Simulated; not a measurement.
# Charge state 0 of Cl_O in In2O3 (R-3c)

How does the lattice of In2O3 (R-3c) respond to Cl_O at charge 0, and which states lie at the filling edge? The model is a cell of 80 host atoms with 1 O taken out and 1 Cl put in.

Program: an electronic-structure code. Level of theory: plane-wave PAW DFT, r2SCAN; relaxation and single points of a defect supercell. Results are calculated unless marked as measured.

### 1. The starting structure

The cell holds 80 atoms: 32 In, 47 O and 1 Cl. Its edges and angles: a = 11.607 Å, b = 11.607 Å, c = 11.607 Å, α = 56.7°, β = 56.7°, γ = 56.7°. It derives from In2O3 (space group R-3c). Nearest the centre at fractional (0.523, 0.375, 0.727): Cl55 at 0.00 Å, In74 at 2.13 Å, In53 at 2.13 Å, In12 at 2.26 Å, In11 at 2.26 Å, O6 at 2.83 Å, O37 at 2.83 Å, O38 at 2.95 Å.

Known beforehand: the electronic dielectric constant, (5.22, 5.22, 4.98), and the static one, (12.14, 12.14, 15.15), computed on the host (DFPT, PBEsol, on the r2SCAN cell), and a cell off the functional's own equilibrium shifts the ionic part.

The cell's shortest repeat is 11.0 Å.

The run is spin-polarised, with the moment locked to 1 μB.

### 2. Geometry, r2SCAN

Each atom starts 0.05 Å or so off its site in a random direction: a symmetric start keeps its symmetry, and would miss off-centre moves and Jahn–Teller distortions. Forces are taken at one point at (¼, ¼, ¼). The electron count is odd, so at least one spin is unpaired; this run locks the moment at 1 μB.

q0_M1.relax/input.yaml reads:

```yaml
crystal:
  lattice:
    - [5.50869548, 3.18044685, 9.70899349]
    - [-5.50869548, 3.18044685, 9.70899349]
    - [0.0, -6.36089361, 9.70899352]
  atoms:
    - { symbol: In, position: [0.32146711, 0.32146711, 0.32146711] }
    - { symbol: In, position: [0.42853289, 0.42853289, 0.42853289] }
    - { symbol: In, position: [0.17853289, 0.17853289, 0.17853289] }
    - { symbol: In, position: [0.07146711, 0.07146711, 0.07146711] }
    - { symbol: O, position: [0.02329444, 0.375, 0.22670556] }
    - { symbol: O, position: [0.375, 0.22670556, 0.02329444] }
    - { symbol: O, position: [0.22670556, 0.02329444, 0.375] }
    - { symbol: O, position: [0.47670556, 0.125, 0.27329444] }
    - { symbol: O, position: [0.27329444, 0.47670556, 0.125] }
    - { symbol: O, position: [0.125, 0.27329444, 0.47670556] }
    - { symbol: In, position: [0.32146711, 0.32146711, 0.82146711] }
    - { symbol: In, position: [0.42853289, 0.42853289, 0.92853289] }
    - { symbol: In, position: [0.17853289, 0.17853289, 0.67853289] }
    - { symbol: In, position: [0.07146711, 0.07146711, 0.57146711] }
    - { symbol: O, position: [0.02329444, 0.375, 0.72670556] }
    - { symbol: O, position: [0.375, 0.22670556, 0.52329444] }
    - { symbol: O, position: [0.22670556, 0.02329444, 0.875] }
    - { symbol: O, position: [0.47670556, 0.125, 0.77329444] }
    - { symbol: O, position: [0.27329444, 0.47670556, 0.625] }
    - { symbol: O, position: [0.125, 0.27329444, 0.97670556] }
    - { symbol: In, position: [0.32146711, 0.82146711, 0.32146711] }
    - { symbol: In, position: [0.42853289, 0.92853289, 0.42853289] }
    - { symbol: In, position: [0.17853289, 0.67853289, 0.17853289] }
    - { symbol: In, position: [0.07146711, 0.57146711, 0.07146711] }
    - { symbol: O, position: [0.02329444, 0.875, 0.22670556] }
    - { symbol: O, position: [0.375, 0.72670556, 0.02329444] }
    - { symbol: O, position: [0.22670556, 0.52329444, 0.375] }
    - { symbol: O, position: [0.47670556, 0.625, 0.27329444] }
    - { symbol: O, position: [0.27329444, 0.97670556, 0.125] }
    - { symbol: O, position: [0.125, 0.77329444, 0.47670556] }
    - { symbol: In, position: [0.32146711, 0.82146711, 0.82146711] }
    - { symbol: In, position: [0.42853289, 0.92853289, 0.92853289] }
    - { symbol: In, position: [0.17853289, 0.67853289, 0.67853289] }
    - { symbol: In, position: [0.07146711, 0.57146711, 0.57146711] }
    - { symbol: O, position: [0.02329444, 0.875, 0.72670556] }
    - { symbol: O, position: [0.375, 0.72670556, 0.52329444] }
    - { symbol: O, position: [0.22670556, 0.52329444, 0.875] }
    - { symbol: O, position: [0.47670556, 0.625, 0.77329444] }
    - { symbol: O, position: [0.27329444, 0.97670556, 0.625] }
    - { symbol: O, position: [0.125, 0.77329444, 0.97670556] }
    - { symbol: In, position: [0.82146711, 0.32146711, 0.32146711] }
    - { symbol: In, position: [0.92853289, 0.42853289, 0.42853289] }
    - { symbol: In, position: [0.67853289, 0.17853289, 0.17853289] }
    - { symbol: In, position: [0.57146711, 0.07146711, 0.07146711] }
    - { symbol: O, position: [0.52329444, 0.375, 0.22670556] }
    - { symbol: O, position: [0.875, 0.22670556, 0.02329444] }
    - { symbol: O, position: [0.72670556, 0.02329444, 0.375] }
    - { symbol: O, position: [0.97670556, 0.125, 0.27329444] }
    - { symbol: O, position: [0.77329444, 0.47670556, 0.125] }
    - { symbol: O, position: [0.625, 0.27329444, 0.47670556] }
    - { symbol: In, position: [0.82146711, 0.32146711, 0.82146711] }
    - { symbol: In, position: [0.92853289, 0.42853289, 0.92853289] }
    - { symbol: In, position: [0.67853289, 0.17853289, 0.67853289] }
    - { symbol: In, position: [0.57146711, 0.07146711, 0.57146711] }
    - { symbol: Cl, position: [0.52329444, 0.375, 0.72670556] }
    - { symbol: O, position: [0.875, 0.22670556, 0.52329444] }
    - { symbol: O, position: [0.72670556, 0.02329444, 0.875] }
    - { symbol: O, position: [0.97670556, 0.125, 0.77329444] }
    - { symbol: O, position: [0.77329444, 0.47670556, 0.625] }
    - { symbol: O, position: [0.625, 0.27329444, 0.97670556] }
    - { symbol: In, position: [0.82146711, 0.82146711, 0.32146711] }
    - { symbol: In, position: [0.92853289, 0.92853289, 0.42853289] }
    - { symbol: In, position: [0.67853289, 0.67853289, 0.17853289] }
    - { symbol: In, position: [0.57146711, 0.57146711, 0.07146711] }
    - { symbol: O, position: [0.52329444, 0.875, 0.22670556] }
    - { symbol: O, position: [0.875, 0.72670556, 0.02329444] }
    - { symbol: O, position: [0.72670556, 0.52329444, 0.375] }
    - { symbol: O, position: [0.97670556, 0.625, 0.27329444] }
    - { symbol: O, position: [0.77329444, 0.97670556, 0.125] }
    - { symbol: O, position: [0.625, 0.77329444, 0.47670556] }
    - { symbol: In, position: [0.82146711, 0.82146711, 0.82146711] }
    - { symbol: In, position: [0.92853289, 0.92853289, 0.92853289] }
    - { symbol: In, position: [0.67853289, 0.67853289, 0.67853289] }
    - { symbol: In, position: [0.57146711, 0.57146711, 0.57146711] }
    - { symbol: O, position: [0.52329444, 0.875, 0.72670556] }
    - { symbol: O, position: [0.875, 0.72670556, 0.52329444] }
    - { symbol: O, position: [0.72670556, 0.52329444, 0.875] }
    - { symbol: O, position: [0.97670556, 0.625, 0.77329444] }
    - { symbol: O, position: [0.77329444, 0.97670556, 0.625] }
    - { symbol: O, position: [0.625, 0.77329444, 0.97670556] }
  host:
    repeats: [2, 2, 2]
    atoms:
      - { symbol: In, position: [0.64293421, 0.64293421, 0.64293421] }
      - { symbol: In, position: [0.85706579, 0.85706579, 0.85706579] }
      # ... 8 more atoms of the perfect host
basis:
  ecutwfc: 500
  xc_grid: 2
hamiltonian:
  xc: r2scan
  pseudopotentials: { kind: paw, paw: { folder: soft_1 } }
kpoints:
  mp_grid: { grid: [1, 1, 1], shift: [0.25, 0.25, 0.25] }
magnetization:
  spin_polarized: true
  initial_magnetization: 1
  spin_locking: { lock_magnetization: hard }
scf:
  occupations: { method: fixed }
  max_iter: 80
output:
  forces: true
  charged_corrections:
    epsilon: [5.22, 5.22, 4.98]
    static_epsilon: [12.14, 12.14, 15.15]
    defect_position: [0.523294, 0.375, 0.726706]
relax:
  f_tol: 0.02
  max_steps: 80
  random_displacement: { amplitude: 0.05, seed: 2678 }
checkpoint:
  write: "../q0_M1.relax.run"
  compress: false
  write_wavefunctions: true
  write_every: 100000
```

The run is started by

```sh
dft run input.yaml --threads 4 --pin off --max-ram 15073MiB --backend cpu --events-out ev --progress --plain --runs-dir out
```

Numbers of over 12 decimals in the logs are rounded to 6 here.

What it wrote:

```text
[... repeated set-up lines and file paths are left out, and long positions are rounded to six places ...]
Warning: This run holds its total moment fixed (magnetization.spin_locking.lock_magnetization: hard) and mixes its density by anderson or broyden (scf.mixing.algorithm, typed or taken by auto). [...]
Engine: dft, aarch64-unknown-linux-gnu
Pseudopotentials: kind: paw
Pseudopotential: In, paw, valence charge 13, recommended cutoff 500 eV (meta_gga), soft_1/In.paw
Pseudopotential: O, paw, valence charge 6, recommended cutoff 500 eV (meta_gga), soft_1/O.paw
Pseudopotential: Cl, paw, valence charge 7, recommended cutoff 500 eV (meta_gga), soft_1/Cl.paw
Functional definition: r2SCAN
  parameter k0 = 0.174
  parameter k1 = 0.065
  parameter a1 = 4.9479
  exchange = r2scan_x(k0 = k0, k1 = k1, a1 = a1)
  correlation = r2scan_c
Crystal: 80 atoms, lattice volume = 1020.616 Å³
Basis set: ecut = 500 eV, 25859 PW (Γ), exchange–correlation on 180×180×180 points (8 copies of the dense FFT grid, shifted against one another)
Bands: 433, of which v1, the nominal top of the filled ones, is band 353 counted from 1 (352 counted from 0)
Symmetry: 1 space group operations
k-points: 1
Non-local potential: In, projectors of the file, l = 0: 2, l = 1: 2, l = 2: 2, l = 3: 1
Non-local potential: O, projectors of the file, l = 0: 2, l = 1: 2, l = 2: 1
Non-local potential: Cl, projectors of the file, l = 0: 2, l = 1: 2, l = 2: 1
PAW form: soft (Blöchl's): semilocal exchange-correlation on the pseudo side does not see the compensation charge
PAW frozen core: In, regenerated for the run's functional (the file was generated under x = pbe(κ = 0.804, μ = 0.219515), c = pbe(β = 0.066725))
PAW frozen core: O, regenerated for the run's functional (the file was generated under x = pbe(κ = 0.804, μ = 0.219515), c = pbe(β = 0.066725))
PAW frozen core: Cl, regenerated for the run's functional (the file was generated under x = pbe(κ = 0.804, μ = 0.219515), c = pbe(β = 0.066725))
PAW one-centre angular grid: In, 590 points (default); XC on 160 Gauss nodes
PAW one-centre angular grid: O, 302 points (default); XC on 160 Gauss nodes
PAW one-centre angular grid: Cl, 302 points (default); XC on 160 Gauss nodes
Initial density: superposition of atomic densities (chi_scale 0.1, normalization cell, long waves kept (reshape's long-wave potential 0.06 eV rms))
Starting moments: Σ|m| = 1 μB on 80 of 80 sites
Initial wavefunctions: pseudopotential atomic-orbital guess
Functional: x = r2scan, c = r2scan; τ floored in thin density (d = 2e-4 eV/Å³)
SCF iter   1: F=—  HF=-207408.475060 eV  |F-HF|=—  |Δ(HF+E_count)|=         —  Δρ=3.74e-2 (↑3.62e-2 ↓3.74e-2)  dr2=4.30e1  dr2_τ=9.63e-1  dr2_m=3.97e-3  M=1.000 μB ∫|m|=1.016 μB  β_m=1.20  ethr=3.10e-3  ⟨swp⟩=5.0  Hψ=2544  notcnv=0  defer=152
preconditioner: auto → Resta (q_TF=auto, 2.565 Å⁻¹)  ε∞=4.0  [insulator: Δε(μ)=1.809 eV  Ē_g=17.873 eV  n_scr=294 (ndim 8)  ℏωp=30.9 eV  f_vac=0.000  ε∞_Penn≈4.0]
spin=Collinear: Resta preconditioning applied to the charge; magnetization (m = ρ↑ − ρ↓) channel mixes plain (no charge-response kernel on spin).
SCF iter   2: F=—  HF=-207404.910438 eV  |F-HF|=—  |Δ(HF+E_count)|=    3.56e0  Δρ=2.58e-2 (↑2.58e-2 ↓2.57e-2)  dr2=2.02e1  dr2_τ=1.17e-1  dr2_m=4.37e-5  M=1.000 μB ∫|m|=1.064 μB  β_m=1.20  ethr=3.10e-3  ⟨swp⟩=3.0  Hψ=1650  notcnv=0  defer=155  κ⁻¹=1.0e0(r=1)
SCF iter   3: F=—  HF=-207402.496156 eV  |F-HF|=—  |Δ(HF+E_count)|=    2.41e0  Δρ=9.48e-3 (↑9.36e-3 ↓9.48e-3)  dr2=2.26e0  dr2_τ=3.20e-2  dr2_m=1.88e-4  M=1.000 μB ∫|m|=1.087 μB  β_m=1.20  ethr=2.86e-3  ⟨swp⟩=3.5  Hψ=1803  notcnv=0  defer=156  κ⁻¹=7.8e-2(r=2)
SCF iter   4: F=—  HF=-207402.279002 eV  |F-HF|=—  |Δ(HF+E_count)|=   2.17e-1  Δρ=4.56e-3 (↑4.56e-3 ↓4.50e-3)  dr2=4.43e-1  dr2_τ=9.90e-3  dr2_m=7.65e-5  M=1.000 μB ∫|m|=1.087 μB  β_m=1.20  ethr=3.20e-4  ⟨swp⟩=4.0  Hψ=1433  notcnv=0  defer=157  κ⁻¹=7.3e-3(r=3)
SCF iter   5: F=—  HF=-207402.362187 eV  |F-HF|=—  |Δ(HF+E_count)|=   8.32e-2  Δρ=1.27e-3 (↑1.27e-3 ↓1.16e-3)  dr2=5.22e-2  dr2_τ=5.11e-4  dr2_m=1.04e-4  M=1.000 μB ∫|m|=1.080 μB  β_m=1.20  ethr=6.28e-5  ⟨swp⟩=2.0  Hψ=1538  notcnv=0  defer=157  κ⁻¹=2.8e-4(r=4)
SCF iter   6: F=—  HF=-207402.379262 eV  |F-HF|=—  |Δ(HF+E_count)|=   1.71e-2  Δρ=7.21e-4 (↑5.91e-4 ↓7.21e-4)  dr2=1.09e-2  dr2_τ=1.58e-4  dr2_m=1.79e-4  M=1.000 μB ∫|m|=1.088 μB  β_m=1.20  ethr=7.41e-6  ⟨swp⟩=2.5  Hψ=1425  notcnv=0  defer=157  κ⁻¹=1.4e-4(r=5)
SCF iter   7: F=—  HF=-207402.380764 eV  |F-HF|=—  |Δ(HF+E_count)|=   1.50e-3  Δρ=2.88e-4 (↑2.88e-4 ↓2.88e-4)  dr2=2.43e-3  dr2_τ=3.36e-5  dr2_m=1.89e-6  M=1.000 μB ∫|m|=1.084 μB  β_m=1.20  ethr=1.54e-6  ⟨swp⟩=3.0  Hψ=1426  notcnv=0  defer=157  κ⁻¹=3.5e-5(r=6)
SCF iter   8: F=—  HF=-207402.381909 eV  |F-HF|=—  |Δ(HF+E_count)|=   1.14e-3  Δρ=1.04e-4 (↑1.04e-4 ↓9.41e-5)  dr2=3.15e-4  dr2_τ=7.19e-6  dr2_m=2.42e-6  M=1.000 μB ∫|m|=1.083 μB  β_m=1.20  ethr=3.44e-7  ⟨swp⟩=2.0  Hψ=1463  notcnv=0  defer=157  κ⁻¹=7.6e-6(r=7)
SCF iter   9: F=—  HF=-207402.382103 eV  |F-HF|=—  |Δ(HF+E_count)|=   1.95e-4  Δρ=4.57e-5 (↑4.39e-5 ↓4.57e-5)  dr2=4.60e-5  dr2_τ=1.37e-6  dr2_m=2.63e-7  M=1.000 μB ∫|m|=1.083 μB  β_m=1.20  ethr=4.46e-8  ⟨swp⟩=2.0  Hψ=1420  notcnv=0  defer=157  κ⁻¹=1.5e-6(r=8)
[...]
relax step   2: F+E_penalty+E_count = -207406.28237724 eV  Δ(F+E_penalty+E_count) = -3.900e0 eV  max|allowed force component| = 2.903e0 eV/Å  Δτ_max = 0.1949 Å  (9 SCF iters, dr2 threshold 1.00e-4 eV, accepted)
relax step   3: F+E_penalty+E_count = -207407.62184272 eV  Δ(F+E_penalty+E_count) = -1.339e0 eV  max|allowed force component| = 1.515e0 eV/Å  Δτ_max = 0.2000 Å  (9 SCF iters, dr2 threshold 1.00e-4 eV, accepted)
relax step   4: F+E_penalty+E_count = -207407.90185946 eV  Δ(F+E_penalty+E_count) = -2.800e-1 eV  max|allowed force component| = 6.615e-2 eV/Å  Δτ_max = 0.1115 Å  (7 SCF iters, dr2 threshold 1.00e-4 eV, accepted)
[...]
relax step   5: F+E_penalty+E_count = -207407.90367016 eV  Δ(F+E_penalty+E_count) = -1.811e-3 eV  max|allowed force component| = 6.498e-3 eV/Å  Δτ_max = 0.0083 Å  (9 SCF iters, accepted)
NSCF: frozen V_eff on 1 k-points
the band table was solved once a step of the walk had ended and its energy, with any forces and stress, was formed, with the checks that follow a solve (3337 applications of the Hamiltonian). They found nothing against the state; [...]
iter 1 solved again at ethr=1.00e-12 eV; its pass at ethr=3.10e-3 eV (dr2=4.50e-9 eV) is discarded
SCF iter   1: F=—  HF=-207407.903670 eV  |F-HF|=—  |Δ(HF+E_count)|=         —  Δρ=3.95e-7 (↑3.91e-7 ↓3.95e-7)  dr2=4.64e-9  dr2_τ=5.47e-11  dr2_m=1.03e-10  M=1.000 μB ∫|m|=1.084 μB  β_m=1.20  ethr=1.00e-12  ⟨swp⟩=2.0  Hψ=3107  notcnv=0
SCF iter   2: F=-207407.903670 eV  HF=-207407.903670 eV  |F-HF|=1.48e-9  |Δ(HF+E_count)|=   1.25e-9  Δρ=2.84e-7 (↑2.83e-7 ↓2.84e-7)  dr2=2.66e-9  dr2_τ=2.95e-11  dr2_m=8.96e-12  M=1.000 μB ∫|m|=1.084 μB  ethr=1.00e-12  ⟨swp⟩=2.0  Hψ=1579  notcnv=0
SCF 6 converged in 2 iterations: F = -207407.903670 eV  dr2 = 2.66e-9
NSCF: frozen V_eff on 1 k-points
the band table was solved once a step of the walk had ended and its energy, with any forces and stress, was formed, with the checks that follow a solve (2387 applications of the Hamiltonian). They found nothing against the state; [...]
SCF converged after 2 iterations
Stability not checked: this state was not tested for a lower state beside it, because the mixer in use, unlike msr1, does not test its closes by its own steps (another_mixer; see scf.mixing.algorithm and scf.lower_state_search)
Magnetization: 1.0000 μB (353.0000 up, 352.0000 down)
Absolute magnetization: 1.0528 μB (∫|ρ↑−ρ↓|, with the PAW one-centre terms)
Spin contamination: 0.0001 ħ² per cell (⟨S²⟩ above its minimum at these occupations)
Per-site moments (μB) at R_I (Å): [(0.00391211, 0.875318), (0.00468001, 0.878041), (0.00374238, 0.868794), [... 77 left out ...]
Free energy (F): -207407.903670 eV
Harris-Foulkes:  -207407.903670 eV  (|F-HF|=1.48e-9)
Internal energy: -207407.903670 eV  (E = F + TS)
E sigma→0 (E₀):  -207407.903670 eV
Fermi energy:    10.853029 (↑ 10.853029, ↓ 8.614625) eV
--- Per-component energies (eV) ---
  E_band       = -126.891656
  E_kinetic    = 15209.668516
  E_local      = -45019.395896  (includes V_loc(G=0)·N_el)
  E_nonlocal   = 13040.703658
  E_hartree    = 17776.640615
  E_xc         = -7606.412074
  E_vxc        = -7887.563325  (∫ρ·V_xc dr)
  E_paw        = -144116.031383  (= ΣΔE_a)
  E_vpaw       = -11529.694249  (= ΣTr[D̂ρ^β])
  E_aug_tail   = 0.009232  (compensation charges beyond the density's cutoff)
  E_vtau       = 506.099795  (kinetic-family band-sum trace: ∫τ·v_τ [+ j·A + Jᵃ·Aᵃ] dr)
  E_ewald      = -56722.346285
  E_core_change = 29.259947  (= ΣΔE_core)
  E_smearing   = -0.000000  (= −TS)
  E_closure    = 0.000000  (closes the sum)
  Σ components = -207407.903670   (vs F -207407.903670, Δ=0.00e0)
--- Forces (eV/Å), atoms counted from 1 ---
  atom   1  In     0.00098993     0.00030810     0.00214363
  atom   2  In     0.00040962    -0.00116637     0.00131768
  [... 3 atoms left out ...]
  atom   6  O     -0.00114981    -0.00649575    -0.00228154
  [... 4 atoms left out ...]
  atom  11  In    -0.00099094     0.00239593    -0.00457372
  atom  12  In     0.00082067     0.00050362     0.00179149
  [... 5 atoms left out ...]
  atom  18  O     -0.00230605    -0.00489434    -0.00176309
  [... 18 atoms left out ...]
  atom  37  O     -0.00390097    -0.00494799     0.00389545
  atom  38  O     -0.00253904    -0.00339628     0.00318349
  [... 14 atoms left out ...]
  atom  53  In     0.00465076     0.00315736    -0.00030491
  [... 1 atom left out ...]
  atom  55  Cl     0.00167349     0.00244051     0.00150265
  [... 3 atoms left out ...]
  atom  59  O     -0.00159724     0.00166432     0.00327205
  [... 14 atoms left out ...]
  atom  74  In     0.00133488     0.00427075    -0.00120826
  [... 6 atoms left out ...]
  max |Σ_I F_I| component: 5.91e-4 eV/Å
--- Band table (eV) ---
  k-point 0 ↑: bands = ["-9.8876", "-9.6382", "-9.5954", "-9.5608", [... 425 left out ...] "19.8337", "19.8790", "19.9061", "19.9392"]
  k-point 0 ↓: bands = ["-9.8722", "-9.6226", "-9.5802", "-9.5451", [... 425 left out ...] "19.8644", "19.9099", "19.9375", "19.9705"]
--- Relaxed structure (5 steps of the walk, 5 accepted, 0 SCFs on fresh bases) ---
  F+E_penalty+E_count = -207407.90367016 eV   max|allowed force component| = 6.498e-3 eV/Å
  atoms:
    - { symbol: In, position: [0.318226, 0.322917, 0.326896] }
    - { symbol: In, position: [0.431040, 0.425298, 0.431237] }
    [... 3 atoms left out ...]
    - { symbol: O, position: [0.372522, 0.230457, 0.019790] }
    [... 4 atoms left out ...]
    - { symbol: In, position: [0.307240, 0.311801, 0.830776] }
    - { symbol: In, position: [0.418753, 0.437900, 0.942287] }
    [... 5 atoms left out ...]
    - { symbol: O, position: [0.477783, 0.122999, 0.771780] }
    [... 18 atoms left out ...]
    - { symbol: O, position: [0.229717, 0.519239, 0.877008] }
    - { symbol: O, position: [0.477719, 0.626697, 0.771726] }
    [... 14 atoms left out ...]
    - { symbol: In, position: [0.701836, 0.141990, 0.669296] }
    [... 1 atom left out ...]
    - { symbol: Cl, position: [0.541227, 0.374859, 0.708260] }
    [... 3 atoms left out ...]
    - { symbol: O, position: [0.774708, 0.486644, 0.619010] }
    [... 14 atoms left out ...]
    - { symbol: In, position: [0.580225, 0.607715, 0.547663] }
    [... 6 atoms left out ...]
```

Wall time 8.7 min (4 threads of Arm Neoverse V2, shared host); peak memory 6.7 GiB.

The steps of the relaxation:

| step | energy less that of the first step (eV) | largest force component (eV/Å) |
| --- | --- | --- |
| 1 | 0.0000 | 8.9176 |
| 2 | -3.9003 | 2.9026 |
| 3 | -5.2397 | 1.5149 |
| 4 | -5.5198 | 0.0662 |
| 5 | -5.5216 | 0.0065 |

The atoms that moved most (Å, from the sites as typed, ahead of the random displacement, the mean shift of all atoms taken out):

| atom | dx | dy | dz | length |
| --- | --- | --- | --- | --- |
| In74 | -0.149 | 0.297 | 0.212 | 0.394 |
| In53 | 0.332 | 0.019 | -0.212 | 0.394 |
| O79 | 0.144 | -0.100 | -0.158 | 0.236 |
| O70 | -0.158 | 0.074 | 0.158 | 0.236 |
| Cl55 | 0.102 | 0.176 | 0.000 | 0.203 |
| In12 | -0.103 | -0.087 | 0.136 | 0.191 |
| In11 | -0.023 | -0.133 | -0.135 | 0.191 |
| In22 | -0.113 | 0.057 | 0.022 | 0.129 |

The largest force component ends at 0.0065 eV/Å, within the tolerance of 0.02 eV/Å. The energy fell by 5.52 eV, counted from the randomly displaced start.

Neighbours of Cl55 at the end:

| atom | distance (Å) |
| --- | --- |
| In53 | 2.422 |
| In74 | 2.422 |
| In11 | 2.594 |
| In12 | 2.595 |
| O37 | 2.980 |
| O6 | 2.980 |
| O38 | 3.005 |
| O18 | 3.005 |

(Continued in part 2 of 2.)

[Logs are printed without paths, hosts, clocks, repeated set-up lines and the standing remarks that a program may print on its own settings, such as how far it seeks lower states.]

[Hosts, paths, dates, database ids (printed as entryN), source tags and the programs' standing remarks are cut or masked in the printed files.]

[A defect's name tells the site on which it was built; relaxed atoms can leave that site.]

[For some hosts the program warned that the k-mesh of the response run may be too coarse for force constants and the static dielectric constant; such warnings are not shown here.]
